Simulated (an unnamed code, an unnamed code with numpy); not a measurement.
# SnSe2: photoexcited carriers and the lattice, part 2 of 2

Wanted: the softening of SnSe2 under strong photoexcitation. The cell was relaxed beforehand at this level; its volume lies 18.0 % over that of the starting entry.

unnamed code; DFT PBE, scalar-relativistic, plane waves, PAW.

So far. Step 3 (Ground state, excited electrons 0 e/cell): At this level the gap is 0.70 eV on the k-mesh of the self-consistent run, which can miss the band edges. The relaxed cell has a = 3.872, c = 7.012 Å (conventional setting).

## (4) Phonons, excited electrons 0 e/cell

Small displacements give forces, and their differences give the force constants; the supercell sets the range that they can have.

Input file input.yaml:

```yaml
crystal:
  lattice:
    - [3.8718541338, 0.0, 0.0]
    - [-1.9359270669, 3.3531240396, 0.0]
    - [0.0, 0.0, 7.0122498226]
  atoms:
    - { symbol: Sn, position: [0.0, 0.0, 0.0] }
    - { symbol: Se, position: [0.3333333333, 0.6666666667, 0.2274079848] }
    - { symbol: Se, position: [0.6666666667, 0.3333333333, 0.7725920152] }
kpoints:
  mp_grid: { grid: [12, 12, 6] }
hamiltonian:
  xc: pbe
scf:
  occupations: { method: fermi_dirac, width: 0.1 }
  n_extra_bands: 9
output:
  eigenvalues: true
phonons:
  method: fd
  supercell: [1, 1, 1]
```

Launch:

```sh
> dft run input.yaml --threads 4 --pin off --max-ram 8192MiB --backend cpu --events-out ev --progress --plain --runs-dir out
```

Numbers of over 12 decimals in the logs are rounded to 6 here.

The log of the run:

```text
[...]
Crystal: 3 atoms, lattice volume = 91.039 Å³
Basis set: ecut = 420 eV, 1787 PW (Γ), exchange–correlation on 54×54×96 points (8 copies of the dense FFT grid, shifted against one another)
Bands: 32, of which v1, the nominal top of the filled ones, is band 23 counted from 1 (22 counted from 0)
Symmetry: 12 space group operations
k-points: 100 of 864
[...]
SCF iter   1: F=—  HF=-16963.398710 eV  |F-HF|=—  |Δ(HF+E_count)|=         —  Δρ=1.45e-3  dr2=3.33e-3  ethr=1.77e-3  ⟨swp⟩=6.5  Hψ=14431  notcnv=0  defer=139
[...]
SCF iter   9: F=-16963.398012 eV  HF=-16963.398012 eV  |F-HF|=3.64e-12  |Δ(HF+E_count)|=  1.09e-11  Δρ=8.82e-8  dr2=7.43e-12  ethr=1.00e-12  ⟨swp⟩=10.2  Hψ=14787  notcnv=0
SCF 1 converged in 9 iterations: F = -16963.398012 eV  dr2 = 7.43e-12
[...]
Symmetry: 2 space group operations
k-points: 242 of 864 (time reversal used)
[...]
SCF iter   8: F=-16963.397988 eV  HF=-16963.397988 eV  |F-HF|=0.00e0  |Δ(HF+E_count)|=  7.28e-12  Δρ=2.32e-8  dr2=6.14e-13  ethr=1.00e-12  ⟨swp⟩=5.4  Hψ=30794  notcnv=0
SCF 2 converged in 8 iterations: F = -16963.397988 eV  dr2 = 6.14e-13
[...]
SCF iter   8: F=-16963.398004 eV  HF=-16963.398004 eV  |F-HF|=0.00e0  |Δ(HF+E_count)|=  3.64e-11  Δρ=3.72e-8  dr2=1.22e-12  ethr=1.00e-12  ⟨swp⟩=6.0  Hψ=31799  notcnv=0
SCF 3 converged in 8 iterations: F = -16963.398004 eV  dr2 = 1.22e-12
[...]
SCF iter   4: F=-16963.397992 eV  HF=-16963.397992 eV  |F-HF|=0.00e0  |Δ(HF+E_count)|=    0.00e0  Δρ=4.97e-8  dr2=1.89e-12  ethr=1.00e-12  ⟨swp⟩=5.9  Hψ=30265  notcnv=0
SCF 4 converged in 4 iterations: F = -16963.397992 eV  dr2 = 1.89e-12
SCF converged after 9 iterations
Free energy (F): -16963.398012 eV
[...]
Internal energy: -16963.394796 eV  (E = F + TS)
E sigma→0 (E₀):  -16963.396404 eV
Entropy (-TS):   -0.003216 eV (-1.072 meV/atom)
Fermi energy:    6.298599 eV
[...]
--- Forces (eV/Å), atoms counted from 1 ---
  atom   1  Sn    -0.00000000    -0.00000000     0.00000000
  atom   2  Se     0.00000000    -0.00000000     0.00418623
  atom   3  Se    -0.00000000     0.00000000    -0.00418623
  max |Σ_I F_I| component: 8.67e-19 eV/Å
--- Band table (eV; the first three rows and the last of 100) ---
  k-point 0: bands = [... 19 lower, 5.3898, 5.3898, 5.7388, 5.7388, 6.9581, 8.9467, 10.4460, 10.4460, ... 5 higher]
  k-point 1: bands = [... 19 lower, 5.3837, 5.3837, 5.7482, 5.7482, 7.2332, 8.9323, 10.4281, 10.4281, ... 5 higher]
  k-point 2: bands = [... 19 lower, 5.3726, 5.3726, 5.7660, 5.7660, 7.6526, 8.8931, 10.3930, 10.3930, ... 5 higher]
  k-point 99: bands = [... 19 lower, 2.2652, 2.6667, 5.2595, 5.2595, 7.8433, 10.6614, 10.6614, 12.0855, ... 5 higher]
--- Phonons: 3 displaced members + reference (amplitude 0.0025 Å, Σ member SCF iterations 20) ---
  symmetry images taken by strict's conditions (phonons.symmetry_images: auto; settled by no image being taken that strict refuses)
  ASR residual: 1.447e-4 → 0.000e0 eV/Å²; symmetrization residual: 6.912e-6 eV/Å²
  largest component of a force at the reference: 4.2e-3 eV/Å
  ASR residual per site (eV/Å²): 1.39e-4 1.45e-4 1.45e-4
  Γ frequencies (cm⁻¹): 0.00 0.00 0.00 105.84 105.84 136.95 136.95 175.29 240.78
  density of states and harmonic sums: on the 18×18×9 q-mesh, interpolated from the force constants of a 1×1×1 supercell (no non-analytic term)
  largest difference from the sums on the solved wave vectors: F 6.18e-1 eV, S 8.76e-4 and C_V 2.58e-4 eV/K
  zero-point energy: 0.066680 eV/cell   skipped modes (ω ≤ 0): 15, of them read as no rigid motion or as one in doubt: 12 (8.230e-3 modes/cell left out, lowest 0.00 cm⁻¹)   left out of the sums: 1.03e-3 of the cell's modes: C_V's classical limit lies that fraction below 3 k_B per atom; for a crystal, a wire or a layer, F and S can be off by more, and a phonons.interpolated_qmesh denser along its periods is the remedy for the sampling
```

Wall time 31 s (4 threads of Arm Neoverse V2, shared host); peak memory 0.85 GiB.

Numbers from this step:

| Property | Result |
| --- | --- |
| point group | -3m |

## (5) Self-consistent run, excited carriers

input.yaml, the sections that differ from step 4:

```yaml
scf:
  occupations: { method: fermi_dirac, width: 0.1, conduction_electrons: 0.06 }
  n_extra_bands: 9
output:
  forces: true
  stress: true
  eigenvalues: true
  populations: true
# crystal, kpoints, hamiltonian: as in step 4
# phonons: removed
```

The log of the run:

```text
[...]
Crystal: 3 atoms, lattice volume = 91.039 Å³
Basis set: ecut = 420 eV, 1787 PW (Γ), exchange–correlation on 54×54×96 points (8 copies of the dense FFT grid, shifted against one another)
Bands: 33, of which v1, the nominal top of the filled ones, is band 23 counted from 1 (22 counted from 0)
Symmetry: 12 space group operations
[...]
k-points: 100 of 864
[...]
k-point 2: bands = [... 19 lower, 5.3608, 5.3608, 5.7520, 5.7520, 7.6462, 8.8895, 10.3944, 10.3944, ... 6 higher]
  k-point 99: bands = [... 19 lower, 2.2581, 2.6582, 5.2477, 5.2477, 7.8361, 10.6588, 10.6588, 12.0847, ... 6 higher]
--- Löwdin populations: 3 sites ---
  site symbol       q [e]
     0     Sn     13.3708
     1     Se     16.2529
     2     Se     16.2529
  spilling = 0.002683 (of n_electrons = 46.000000)
[key lines of the parts left out:]
SCF converged after 7 iterations
Free energy (F): -16963.370144 eV
Fermi energy:    6.315472 (holes 5.965567, electrons 6.665378) eV
P = ⅓ Tr σ = 0.1816 GPa (1.816 kbar)
```

It took 3.7 s on 4 threads; peak memory 0.52 GiB; 14 s of CPU time.

## (6) Phonons, excited electrons 0.06 e/cell

Edit input.yaml of step 5 so:

```diff
@@ -17,5 +17,5 @@
 output:
-  forces: true
-  stress: true
   eigenvalues: true
-  populations: true
+phonons:
+  method: fd
+  supercell: [1, 1, 1]
```

The log of the run:

```text
[...]
Crystal: 3 atoms, lattice volume = 91.039 Å³
Basis set: ecut = 420 eV, 1787 PW (Γ), exchange–correlation on 54×54×96 points (8 copies of the dense FFT grid, shifted against one another)
Bands: 33, of which v1, the nominal top of the filled ones, is band 23 counted from 1 (22 counted from 0)
Symmetry: 12 space group operations
k-points: 100 of 864
[...]
k-point 99: bands = [... 19 lower, 2.2581, 2.6582, 5.2477, 5.2477, 7.8361, 10.6588, 10.6588, 12.0847, ... 6 higher]
[...]
ASR residual: 3.161e-4 → 0.000e0 eV/Å²; symmetrization residual: 5.977e-5 eV/Å²
  largest component of a force at the reference: 8.1e-2 eV/Å
  ASR residual per site (eV/Å²): 3.16e-4 7.95e-5 7.95e-5
  Γ frequencies (cm⁻¹): 0.00 0.00 0.00 106.57 106.57 134.59 134.59 173.60 225.67
[...]
[key lines of the parts left out:]
SCF converged after 10 iterations
Free energy (F): -16963.370144 eV
Fermi energy:    6.315474 (holes 5.965555, electrons 6.665393) eV
```

Elapsed: 30 s, on 4 threads; peak memory 0.86 GiB; 2 min of CPU time.

## (7) Self-consistent run, excited carriers

input.yaml, the sections that differ from step 6:

```yaml
scf:
  occupations: { method: fermi_dirac, width: 0.1, conduction_electrons: 0.18 }
  n_extra_bands: 9
output:
  forces: true
  stress: true
  eigenvalues: true
  populations: true
# crystal, kpoints, hamiltonian: as in step 6
# phonons: removed
```

The log of the run:

```text
[...]
Crystal: 3 atoms, lattice volume = 91.039 Å³
Basis set: ecut = 420 eV, 1787 PW (Γ), exchange–correlation on 54×54×96 points (8 copies of the dense FFT grid, shifted against one another)
Bands: 33, of which v1, the nominal top of the filled ones, is band 23 counted from 1 (22 counted from 0)
Symmetry: 12 space group operations
[...]
k-points: 100 of 864
[...]
k-point 2: bands = [... 19 lower, 5.3388, 5.3388, 5.7254, 5.7254, 7.6351, 8.8845, 10.3994, 10.3994, ... 6 higher]
  k-point 99: bands = [... 19 lower, 2.2453, 2.6428, 5.2248, 5.2248, 7.8231, 10.6549, 10.6549, 12.0841, ... 6 higher]
--- Löwdin populations: 3 sites ---
  site symbol       q [e]
     0     Sn     13.3939
     1     Se     16.2397
     2     Se     16.2397
  spilling = 0.002755 (of n_electrons = 46.000000)
[key lines of the parts left out:]
SCF converged after 8 iterations
Free energy (F): -16963.261152 eV
Fermi energy:    6.338990 (holes 5.802762, electrons 6.875218) eV
P = ⅓ Tr σ = 0.6170 GPa (6.170 kbar)
```

Wall time 3.9 s (4 threads); peak memory 0.52 GiB; 15 s of CPU time.

Forces of up to 0.23 eV/Å remain, so this geometry is not at rest at this level.

## (8) Phonons, excited electrons 0.18 e/cell

Edit input.yaml of step 7 so:

```diff
@@ -17,5 +17,5 @@
 output:
-  forces: true
-  stress: true
   eigenvalues: true
-  populations: true
+phonons:
+  method: fd
+  supercell: [1, 1, 1]
```

The log of the run:

```text
[...]
Crystal: 3 atoms, lattice volume = 91.039 Å³
Basis set: ecut = 420 eV, 1787 PW (Γ), exchange–correlation on 54×54×96 points (8 copies of the dense FFT grid, shifted against one another)
Bands: 33, of which v1, the nominal top of the filled ones, is band 23 counted from 1 (22 counted from 0)
Symmetry: 12 space group operations
k-points: 100 of 864
[...]
k-point 99: bands = [... 19 lower, 2.2453, 2.6428, 5.2248, 5.2248, 7.8231, 10.6549, 10.6549, 12.0841, ... 6 higher]
[...]
ASR residual: 3.627e-4 → 0.000e0 eV/Å²; symmetrization residual: 2.226e-4 eV/Å²
  largest component of a force at the reference: 2.3e-1 eV/Å
  ASR residual per site (eV/Å²): 2.17e-4 3.63e-4 3.63e-4
  Γ frequencies (cm⁻¹): 0.00 0.00 0.00 109.58 109.58 130.14 130.14 169.17 200.56
[...]
[key lines of the parts left out:]
SCF converged after 10 iterations
Free energy (F): -16963.261152 eV
Fermi energy:    6.338984 (holes 5.802750, electrons 6.875218) eV
```

It took 33 s on 4 threads; peak memory 0.86 GiB; 2.1 min of CPU time.

## (9) Self-consistent run, excited carriers

input.yaml, the sections that differ from step 8:

```yaml
scf:
  occupations: { method: fermi_dirac, width: 0.1, conduction_electrons: 0.45 }
  n_extra_bands: 9
output:
  forces: true
  stress: true
  eigenvalues: true
  populations: true
# crystal, kpoints, hamiltonian: as in step 8
# phonons: removed
```

The log of the run:

```text
[...]
Crystal: 3 atoms, lattice volume = 91.039 Å³
Basis set: ecut = 420 eV, 1787 PW (Γ), exchange–correlation on 54×54×96 points (8 copies of the dense FFT grid, shifted against one another)
Bands: 33, of which v1, the nominal top of the filled ones, is band 23 counted from 1 (22 counted from 0)
Symmetry: 12 space group operations
[...]
k-points: 100 of 864
[...]
k-point 2: bands = [... 19 lower, 5.2990, 5.2990, 5.6754, 5.6754, 7.6158, 8.8823, 10.4183, 10.4183, ... 6 higher]
  k-point 99: bands = [... 19 lower, 2.2232, 2.6176, 5.1784, 5.1784, 7.8028, 10.6490, 10.6490, 12.0876, ... 6 higher]
--- Löwdin populations: 3 sites ---
  site symbol       q [e]
     0     Sn     13.4483
     1     Se     16.2093
     2     Se     16.2093
  spilling = 0.002895 (of n_electrons = 46.000000)
[key lines of the parts left out:]
SCF converged after 8 iterations
Free energy (F): -16962.902024 eV
Fermi energy:    6.385944 (holes 5.608497, electrons 7.163391) eV
P = ⅓ Tr σ = 1.8450 GPa (18.450 kbar)
```

Elapsed: 4 s, on 4 threads; peak memory 0.52 GiB; 15 s of CPU time.

## (10) Phonons, excited electrons 0.45 e/cell

Edit input.yaml of step 9 so:

```diff
@@ -17,5 +17,5 @@
 output:
-  forces: true
-  stress: true
   eigenvalues: true
-  populations: true
+phonons:
+  method: fd
+  supercell: [1, 1, 1]
```

The log of the run:

```text
[...]
Crystal: 3 atoms, lattice volume = 91.039 Å³
Basis set: ecut = 420 eV, 1787 PW (Γ), exchange–correlation on 54×54×96 points (8 copies of the dense FFT grid, shifted against one another)
Bands: 33, of which v1, the nominal top of the filled ones, is band 23 counted from 1 (22 counted from 0)
Symmetry: 12 space group operations
k-points: 100 of 864
[...]
k-point 99: bands = [... 19 lower, 2.2233, 2.6177, 5.1785, 5.1785, 7.8029, 10.6491, 10.6491, 12.0876, ... 6 higher]
[...]
ASR residual: 2.218e-4 → 0.000e0 eV/Å²; symmetrization residual: 3.903e-5 eV/Å²
  largest component of a force at the reference: 5.5e-1 eV/Å
  ASR residual per site (eV/Å²): 2.22e-4 6.66e-5 6.66e-5
  Γ frequencies (cm⁻¹): 0.00 0.00 0.00 115.12 115.12 123.15 123.15 157.85 164.41
[...]
[key lines of the parts left out:]
SCF converged after 11 iterations
Free energy (F): -16962.902024 eV
Fermi energy:    6.386054 (holes 5.608633, electrons 7.163475) eV
```

Wall time 35 s (4 threads); peak memory 0.86 GiB.

## (11) The series

This step: DFT PBE, scalar-relativistic, plane waves, PAW (unnamed code with numpy post-processing).

At the cell of the ground state; adiabatic phonons, no LO-TO term. Series, by row:

```tsv
x electrons a cell held in the conduction bands (e/cell)	carriers (cm^-3)	pressure change (GPa)	gap between the band sets (eV)	Fermi level - valence top (eV)	largest force component (eV/Å)	highest Γ mode (cm⁻¹)	lowest optical Γ mode (cm⁻¹)	lowest mode off Γ (cm⁻¹)
0	0	0.006	0.6959	-	0.0042	240.8	105.8	-
0.06	6.59e20	0.184	0.7046	-	0.0809	225.7	106.6	-
0.18	1.98e21	0.619	0.7225	-	0.2302	200.6	109.6	-
0.45	4.94e21	1.847	0.7615	-	0.5486	164.4	115.1	-
```

Table of frequency by x electrons a cell held in the conduction bands:

```tsv
x electrons a cell held in the conduction bands (e/cell)	highest Γ mode (cm⁻¹)	lowest optical Γ mode (cm⁻¹)
0.000	241	106
0.060	226	107
0.180	201	110
0.450	164	115
```

## (12) What came out

| Property | Result |
| --- | --- |
| x electrons a cell held in the conduction bands (e/cell), first and last | 0 and 0.45 |
| carriers (cm^-3), first and last | 0 and 4.94e21 |
| pressure change (GPa), first and last | 0.006 and 1.847 |
| gap between the band sets (eV), first and last | 0.6959 and 0.7615 |
| largest force component (eV/Å), first and last | 0.0042 and 0.5486 |
| highest Γ mode (cm⁻¹), first and last | 240.8 and 164.4 |
| lowest optical Γ mode (cm⁻¹), first and last | 105.8 and 115.1 |

With 0.45 excited electrons a cell the highest zone-centre frequency falls by 31.7 %. The highest zone-centre frequency goes from 241 to 164 cm⁻¹ at the last point. At the last point the carriers raise the mean pressure on the clamped cell by 1.8 GPa. Frequencies are ranked by size, not followed by pattern, so where modes cross a single mode can soften far more than these figures show. In the members of the series only the zone centre was solved for the phonons. The ions stay at their ground-state places. The gap column is the Kohn–Sham value and leaves out the change in screened exchange among the carriers. Electrons and holes keep separate Fermi levels, as after a light pulse and before recombination. Spin–orbit coupling is left out, which can shift and split bands of the heavier elements. If the crystal is layered, the relaxed spacing and all that follows from it lack the dispersion forces that bind the layers.

[Launcher and loader lines and one remark on files are left out of these logs.]

[Logs are printed without paths, hosts, clocks, repeated set-up lines and the standing remarks that a program may print on its own settings, such as how far it seeks lower states.]

[Hosts, paths, dates, database ids (printed as entryN), source tags and the programs' standing remarks are cut or masked in the printed files.]
